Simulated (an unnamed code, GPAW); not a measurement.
**Accuracy in the optics of ScF (model structure)**

How far do the settings move the optical read-outs of ScF (model structure)? The cell was made here by substitution or stacking, whether or not such a phase is known. The cell is first relaxed with the unnamed code.

Calculated with GPAW 26.7.0; DFT, PBE, plane-wave PAW (GPAW data sets), scalar-relativistic, RPA, optical limit.

This is a report of a sequence of runs, with most program output left out.

**1. Set-up**

The cell holds 4 atoms: 2 Sc and 2 F. Its edges and angles: a = 2.956 Å, b = 2.956 Å, c = 33.675 Å, α = 90.0°, β = 90.0°, γ = 60.0°. All Cl replaced by F in a single layer of ScCl. Vacuum lies along c. The height across the vacuum is the one that the program set for its solve, not the one typed.

Coordinates:

```cif
data_structure
_symmetry_space_group_name_H-M 'P 1'
_symmetry_Int_Tables_number 1
_cell_length_a 2.9559
_cell_length_b 2.9559
_cell_length_c 33.6752
_cell_angle_alpha 90.000
_cell_angle_beta 90.000
_cell_angle_gamma 60.000
_cell_volume 254.81
loop_
_atom_site_label
_atom_site_type_symbol
_atom_site_fract_x
_atom_site_fract_y
_atom_site_fract_z
_atom_site_occupancy
Sc1 Sc 0.66667 0.66667 0.29195 1
Sc2 Sc 0.33333 0.33333 0.35545 1
F3 F 0.00000 0.00000 0.25039 1
F4 F 0.00000 0.00000 0.39701 1
```

**2. Relaxation**

Spectra hang on bond lengths, so the cell is first brought to its minimum.

This step: DFT, PBE, plane-wave PAW, default files, scalar-relativistic, relaxation (unnamed code).

File input.yaml:

```yaml
crystal:
  lattice:
    - [2.9558805145, -2.9e-09, 0.0]
    - [1.4779402597, 2.5598676147, 0.0]
    - [0.0, 0.0, 21.801412]
  atoms:
    - { symbol: Sc, position: [0.6666666667, 0.6666666667, 0.45095699] }
    - { symbol: Sc, position: [0.3333333333, 0.3333333333, 0.54904301] }
    - { symbol: F, position: [0.0, 0.0, 0.38675966] }
    - { symbol: F, position: [0.0, 0.0, 0.61324034] }
  periodic: [true, true, false]
kpoints:
  mp_grid: { grid: [9, 9, 1] }
scf:
  occupations: { method: fermi_dirac, width: 0.05 }
hamiltonian:
  xc: pbe
output:
  forces: true
  stress: true
relax:
  f_tol: 0.02
  max_steps: 50
  cell: {}
```

Command:

```
$ dft run input.yaml --threads 1 --pin off --max-ram 4096MiB --backend cpu --events-out ev --progress --plain --runs-dir out
```

It took 69 s on 1 thread of Arm Neoverse V1, shared host; peak memory 0.5 GiB.

With the open boundary the program solves in a cell lengthened to 33.7 Å along the normal; volumes below are of that cell.

The steps of the relaxation:

| step | energy less that of the first step (eV) | largest force component (eV/Å) | volume (Å³) |
| --- | --- | --- | --- |
| 1 | 0.0000 | 4.2557 | 254.81 |
| 2 | -1.0960 | 0.2230 | 267.32 |
| 3 | -1.3705 | 0.2612 | 285.30 |
| 4 | -1.4746 | 0.1453 | 306.24 |
| 5 | -1.4767 | 0.0565 | 305.95 |
| 6 | -1.4770 | 0.0108 | 306.01 |
| 7* | -1.5928 | 0.0069 | 306.01 |
| 8 | -1.6116 | 0.0113 | 314.80 |
| 9 | -1.6110 | 0.0067 | 318.40 |
| 10 | -1.6113 | 0.0010 | 318.07 |
| 11* | -1.6191 | 0.0006 | 318.07 |
| 12 | -1.6189 | 0.0002 | 318.43 |
| 13* | -1.6191 | 0.0001 | 318.43 |

Relaxation steps marked * repeat the geometry before them on a plane-wave basis chosen anew for their cell, so energy and pressure can jump there.

The run keeps the 12 symmetry operations that it works with, so distortions that break them were not tested.

| cell as run | before | after | change |
| --- | --- | --- | --- |
| a (Å) | 2.956 | 3.304 | +11.8 % |
| b (Å) | 2.956 | 3.304 | +11.8 % |

The atoms that moved most (Å, along periodic axes as changes of fractional coordinates times the final cell, across vacuum about the mean position):

```csv
atom,dx,dy,dz,length
Sc1,0.000,0.000,-0.205,0.205
Sc2,0.000,0.000,0.205,0.205
F3,0.000,0.000,0.103,0.103
F4,0.000,0.000,-0.103,0.103
```

Final coordinates:

```xyz
4
Lattice="3.3044 0.0000 0.0000 1.6522 2.8617 0.0000 0.0000 0.0000 33.6752" Properties=species:S:1:pos:R:3
Sc    3.3044    1.9078    9.6260
Sc    1.6522    0.9539   12.1754
F     0.0000    0.0000    8.5346
F     0.0000    0.0000   13.2668
```

The relaxation ends with a largest force component of 1.4e-4 eV/Å.

**3. Ground state**

First the ground state: is it a metal or has it a gap?

This step: DFT, PBE, plane-wave PAW (GPAW data sets), scalar-relativistic, ground state (GPAW 26.7.0).

The cell differs from the one that the last finished run ended in (c 33.675 → 21.801 Å).

File gs.py:

```python
from ase import Atoms
from ase.dft.bandgap import bandgap
from gpaw import GPAW, PW, FermiDirac

atoms = Atoms(['Sc', 'Sc', 'F', 'F'],
              cell=[[3.304350399997, -0.000000003217, 0.000000000000],
                    [1.652175202784, 2.861651387794, 0.000000000000],
                    [0.000000000000, 0.000000000000, 21.801412000000]],
              scaled_positions=[[0.666666666667, 0.666666666667, 0.441531700400],
                                [0.333333333333, 0.333333333333, 0.558468299600],
                                [0.000000000000, 1.000000000000, 0.391469917700],
                                [1.000000000000, 0.000000000000, 0.608530082300]],
              pbc=[True, True, False])
atoms.calc = GPAW(mode=PW(400), xc='PBE', kpts={'size': (8, 8, 1), 'gamma': True},
                  occupations=FermiDirac(0.05), maxiter=150, txt='gs.txt')
print('energy (eV)', atoms.get_potential_energy())
print('Fermi level (eV)', atoms.calc.get_fermi_level())
print('valence electrons', atoms.calc.get_number_of_electrons())
print('gap (eV)', bandgap(atoms.calc, output=None)[0])
print('direct gap (eV)', bandgap(atoms.calc, direct=True, output=None)[0])
atoms.calc.write('gs.gpw')
```

Command:

```
$ OMP_NUM_THREADS=1 python gs.py
```

This step gave:

```
energy       : -20.54 eV
Fermi energy : -0.4249 eV
electrons    : 36
```

There are states at the Fermi level within the smearing, so the occupations stay smeared and the carriers get a Drude term.

**4. Bands for the response**

The response needs many more empty bands than the density does.

This step: DFT, PBE, plane-wave PAW (GPAW data sets), scalar-relativistic, bands at fixed density (GPAW 26.7.0).

File nscf.py:

```python
from ase.dft.bandgap import bandgap
from gpaw import GPAW, FermiDirac

calc = GPAW('gs.gpw').fixed_density(kpts={'size': (30, 30, 1), 'gamma': True}, nbands=64, convergence={'bands': 58},
                                    occupations=FermiDirac(0.05), txt='nscf.txt')
print('gap (eV)', bandgap(calc, output=None)[0])
print('direct gap (eV)', bandgap(calc, direct=True, output=None)[0])
print('top band over the Fermi level (eV)', min(calc.get_eigenvalues(kpt=k)[57] for k in range(len(calc.get_ibz_k_points()))) - calc.get_fermi_level())
calc.write('full.gpw', mode='all')
```

Command:

```
$ OMP_NUM_THREADS=1 python nscf.py
```

**5. Dielectric function, RPA**

Local fields let the induced charge screen the field inside the cell, which as a rule lowers ε, most along directions where the density is uneven.

This step: DFT, PBE, plane-wave PAW (GPAW data sets), scalar-relativistic, RPA, optical limit (GPAW 26.7.0).

File df.py:

```python
from gpaw.response.df import DielectricFunction

df = DielectricFunction('full.gpw', frequencies={'type': 'nonlinear', 'domega0': 0.03, 'omega2': 8},
                        ecut=80,
                        eta=0.1,
                        nbands=58,
                        truncation='2D',
                        rate=0.1,
                        txt='df.txt')
for direction in ['x', 'z']:
    df.get_polarizability(xc='RPA', direction=direction, filename=f'df_{direction}.csv')
```

Command:

```
$ OMP_NUM_THREADS=1 python df.py
```

Read-outs, printed or worked out from the files:

```
strongest absorbance peak : 10.12 eV
peak absorbance           : 9.434 %
```

The absorbance of the free sheet, E ∥ x by photon energy; read off at these points:

photon energy (eV), absorbance of the free sheet, E ∥ x (%) and a bar:
```
     0.50       1.69 ####
     1.00       0.50 
     1.50       0.91 #
     2.00       3.78 ###########
     2.50       3.81 ###########
     3.00       5.29 ################
     3.34       6.30 ####################
     3.50       5.17 ################
     4.00       4.10 ############
     4.50       4.45 #############
     4.84       8.17 ##########################
     5.00       7.31 #######################
     5.50       5.24 ################
     6.00       4.47 #############
     6.50       3.01 ########
     7.00       2.87 ########
     7.50       5.00 ###############
     8.00       4.38 #############
     8.50       5.21 ################
     9.00       6.45 ####################
     9.15       6.66 #####################
     9.50       6.23 ###################
    10.00       9.31 ##############################
    10.10       9.43 ##############################
    10.50       8.18 ##########################
    11.00       8.31 ##########################
    11.50       4.73 ##############
    12.00       3.17 #########
    12.50       3.02 ########
    13.00       2.37 ######
    13.50       2.09 #####
    14.00       2.19 ######
    14.50       2.45 #######
```

**6. Carrier damping, 0.01 eV**

The carriers' scattering rate is a typed number in the Drude term.

Changes to df.py since step 5:

```diff
@@ -7,5 +7,5 @@
                         truncation='2D',
-                        rate=0.1,
+                        rate=0.01,
                         txt='df.txt')
-for direction in ['x', 'z']:
+for direction in ['x']:
     df.get_polarizability(xc='RPA', direction=direction, filename=f'df_{direction}.csv')
```

Command:

```
$ OMP_NUM_THREADS=1 python df.py
```

This step gave:

- peak absorbance: 9.431 %

The runs together. The absorbance of the free sheet by photon energy; read off at these points:

```
photon energy (eV)  base run (%)  carrier damping, 0.01 eV (%)
             0.500          1.69                         0.778
             0.750         0.749                         0.319
             1.000         0.499                         0.252
             1.250         0.534                         0.375
             1.500         0.908                         0.798
             1.750          1.62                          1.54
             2.000          3.78                          3.72
             2.250          4.16                          4.11
             2.500          3.81                          3.77
             2.750          4.75                          4.72
             3.000          5.29                          5.26
             3.250          6.11                          6.09
             3.343          6.31                          6.29
             3.500          5.17                          5.15
             3.750          3.29                          3.27
             4.000          4.10                          4.08
             4.250          4.50                          4.48
             4.500          4.45                          4.44
             4.750          7.33                          7.32
             4.840          8.17                          8.16
             5.000          7.31                          7.30
             5.250          5.92                          5.91
             5.500          5.24                          5.23
             5.750          4.80                          4.80
             6.000          4.47                          4.46
             6.250          3.75                          3.75
             6.500          3.01                          3.00
             6.750          2.58                          2.57
             7.000          2.87                          2.87
             7.250          4.16                          4.16
             7.500          5.00                          5.00
             7.750          4.51                          4.51
             8.000          4.38                          4.38
             8.250          4.78                          4.78
             8.500          5.21                          5.21
             8.750          6.10                          6.10
             9.000          6.45                          6.44
             9.153          6.67                          6.67
             9.250          6.40                          6.40
             9.500          6.23                          6.22
             9.750          7.99                          7.99
            10.000          9.31                          9.31
            10.096          9.43                          9.43
            10.250          9.20                          9.20
            10.500          8.18                          8.18
            10.750          7.09                          7.09
            11.000          8.31                          8.31
            11.250          5.59                          5.59
            11.500          4.73                          4.73
            11.750          3.92                          3.92
            12.000          3.17                          3.16
            12.250          2.93                          2.93
            12.500          3.02                          3.01
            12.750          2.67                          2.67
            13.000          2.37                          2.36
            13.250          2.16                          2.15
            13.500          2.09                          2.09
            13.750          2.08                          2.08
            14.000          2.19                          2.19
            14.250          2.25                          2.24
            14.500          2.45                          2.45
            14.750          2.57                          2.57
```

The strongest peak stays at 10.1 eV.

**7. Broadening, 0.3 eV**

The broadening is typed; it stands in for lifetimes and for the finite mesh, and it sets peak heights.

Changes to df.py since step 6:

```diff
@@ -4,6 +4,6 @@
                         ecut=80,
-                        eta=0.1,
+                        eta=0.3,
                         nbands=58,
                         truncation='2D',
-                        rate=0.01,
+                        rate=0.1,
                         txt='df.txt')
```

Command:

```
$ OMP_NUM_THREADS=1 python df.py
```

Numbers from this step:

| Item | Value |
| --- | --- |
| strongest absorbance peak | 10.14 eV |
| peak absorbance | 8.240 % |

The runs together. Table of absorbance of the free sheet by photon energy; read off at these points:

| photon energy (eV) | base run (%) | broadening, 0.3 eV (%) |
| --- | --- | --- |
| 0.50 | 1.69 | 1.78 |
| 1.00 | 0.499 | 0.763 |
| 1.50 | 0.908 | 1.14 |
| 2.00 | 3.78 | 2.92 |
| 2.50 | 3.81 | 3.77 |
| 3.00 | 5.29 | 4.76 |
| 3.34 | 6.30 | 5.07 |
| 3.50 | 5.17 | 4.73 |
| 4.00 | 4.10 | 4.21 |
| 4.50 | 4.45 | 4.98 |
| 4.84 | 8.17 | 6.25 |
| 4.93 | 7.61 | 6.34 |
| 5.00 | 7.31 | 6.30 |
| 5.50 | 5.24 | 5.22 |
| 6.00 | 4.47 | 4.47 |
| 6.50 | 3.01 | 3.50 |
| 7.00 | 2.87 | 3.49 |
| 7.50 | 5.00 | 4.54 |
| 8.00 | 4.38 | 4.65 |
| 8.50 | 5.21 | 5.29 |
| 9.00 | 6.45 | 6.16 |
| 9.15 | 6.66 | 6.27 |
| 9.50 | 6.23 | 6.62 |
| 10.00 | 9.31 | 8.13 |
| 10.10 | 9.43 | 8.23 |
| 10.17 | 9.40 | 8.23 |
| 10.50 | 8.18 | 7.69 |
| 11.00 | 8.31 | 6.95 |
| 11.50 | 4.73 | 5.00 |
| 12.00 | 3.17 | 3.68 |
| 12.50 | 3.02 | 3.14 |
| 13.00 | 2.37 | 2.65 |
| 13.50 | 2.09 | 2.38 |
| 14.00 | 2.19 | 2.39 |
| 14.50 | 2.45 | 2.56 |

The strongest peak stays at 10.1 eV.

**8. Local-field cutoff, 20 eV**

The size of the dielectric matrix is changed.

File df.py:

```python
from gpaw.response.df import DielectricFunction

df = DielectricFunction('full.gpw', frequencies={'type': 'nonlinear', 'domega0': 0.03, 'omega2': 8},
                        ecut=20,
                        eta=0.1,
                        nbands=58,
                        truncation='2D',
                        rate=0.1,
                        txt='df.txt')
for direction in ['z']:
    df.get_polarizability(xc='RPA', direction=direction, filename=f'df_{direction}.csv')
```

Command:

```
$ OMP_NUM_THREADS=1 python df.py
```

The local-field cutoff is low, so local fields may not be converged.

The Im polarisability per area has structure finer than the step of the table below, so its rows give means over 0.5 eV, whole bins alone (the curve runs from 0.305 to 15.0 eV). Peaks (eV: height): base run 6.18: 0.178, 14.40: 0.757; local-field cutoff, 20 eV 6.18: 0.188, 12.75: 0.494, 14.40: 0.768.

The runs together. Im polarisability per area against photon energy; means over each step:

```
photon energy (eV)  base run (Å)  local-field cutoff, 20 eV (Å)
               1.0       0.00263                        0.00250
               1.5       0.00293                        0.00265
               2.0       0.00728                        0.00726
               2.5        0.0290                         0.0275
               3.0        0.0138                         0.0131
               3.5        0.0167                         0.0161
               4.0        0.0209                         0.0196
               4.5        0.0497                         0.0423
               5.0        0.0408                         0.0403
               5.5        0.0742                         0.0782
               6.0         0.138                          0.148
               6.5         0.119                          0.121
               7.0         0.122                          0.127
               7.5         0.141                          0.141
               8.0        0.0922                         0.0904
               8.5         0.105                          0.103
               9.0         0.126                          0.122
               9.5         0.154                          0.145
              10.0         0.152                          0.146
              10.5         0.164                          0.164
              11.0         0.197                          0.192
              11.5         0.221                          0.219
              12.0         0.297                          0.325
              12.5         0.406                          0.462
              13.0         0.404                          0.429
              13.5         0.361                          0.365
              14.0         0.498                          0.556
              14.5         0.678                          0.663
```

**9. The ladder**

Missteps, static runs and runs along another axis are left out of this table.

The runs compared:

```csv
no.,run,strongest absorbance peak (eV)
1,"dielectric function, RPA",10.12
2,"carrier damping, 0.01 eV",10.12
3,"broadening, 0.3 eV",10.14
```

**10. Summary of results**

```json
{"strongest absorbance peak": "10.1 eV", "peak absorbance": "9.43 %"}
```

What this shows: In the base run the highest peak of the absorbance, the carriers’ rise at the lowest energies apart, is 9.4 % of normally incident light, at 10.12 eV (E ∥ x, up to 15 eV). The carriers' damping of 0.1 eV is typed, not computed; it shapes the response at the lowest energies. The sum runs over mesh points, so small or evenly spaced maxima can still be ripples of the mesh. GPAW gives the polarisability directly, with the Coulomb interaction cut off across the sheet. In this version of GPAW the matrix elements of the optical limit are incomplete, which can lower ε − 1 by up to a tenth where first-row anions or d states rule, and shift it by more in d metals. GPAW's carrier term has the form −ωp²/(ω + i·rate)², which damps like twice the rate and fails at low energy, so the curves leave the lowest energies out.

[Machine, clock and banner lines and Python warnings are left out of the logs.]

[Logs are printed without paths, hosts, clocks, repeated set-up lines and the standing remarks that a program may print on its own settings, such as how far it seeks lower states.]

[Hosts, paths, dates, database ids (printed as entryN), source tags and the programs' standing remarks are cut or masked in the printed files.]
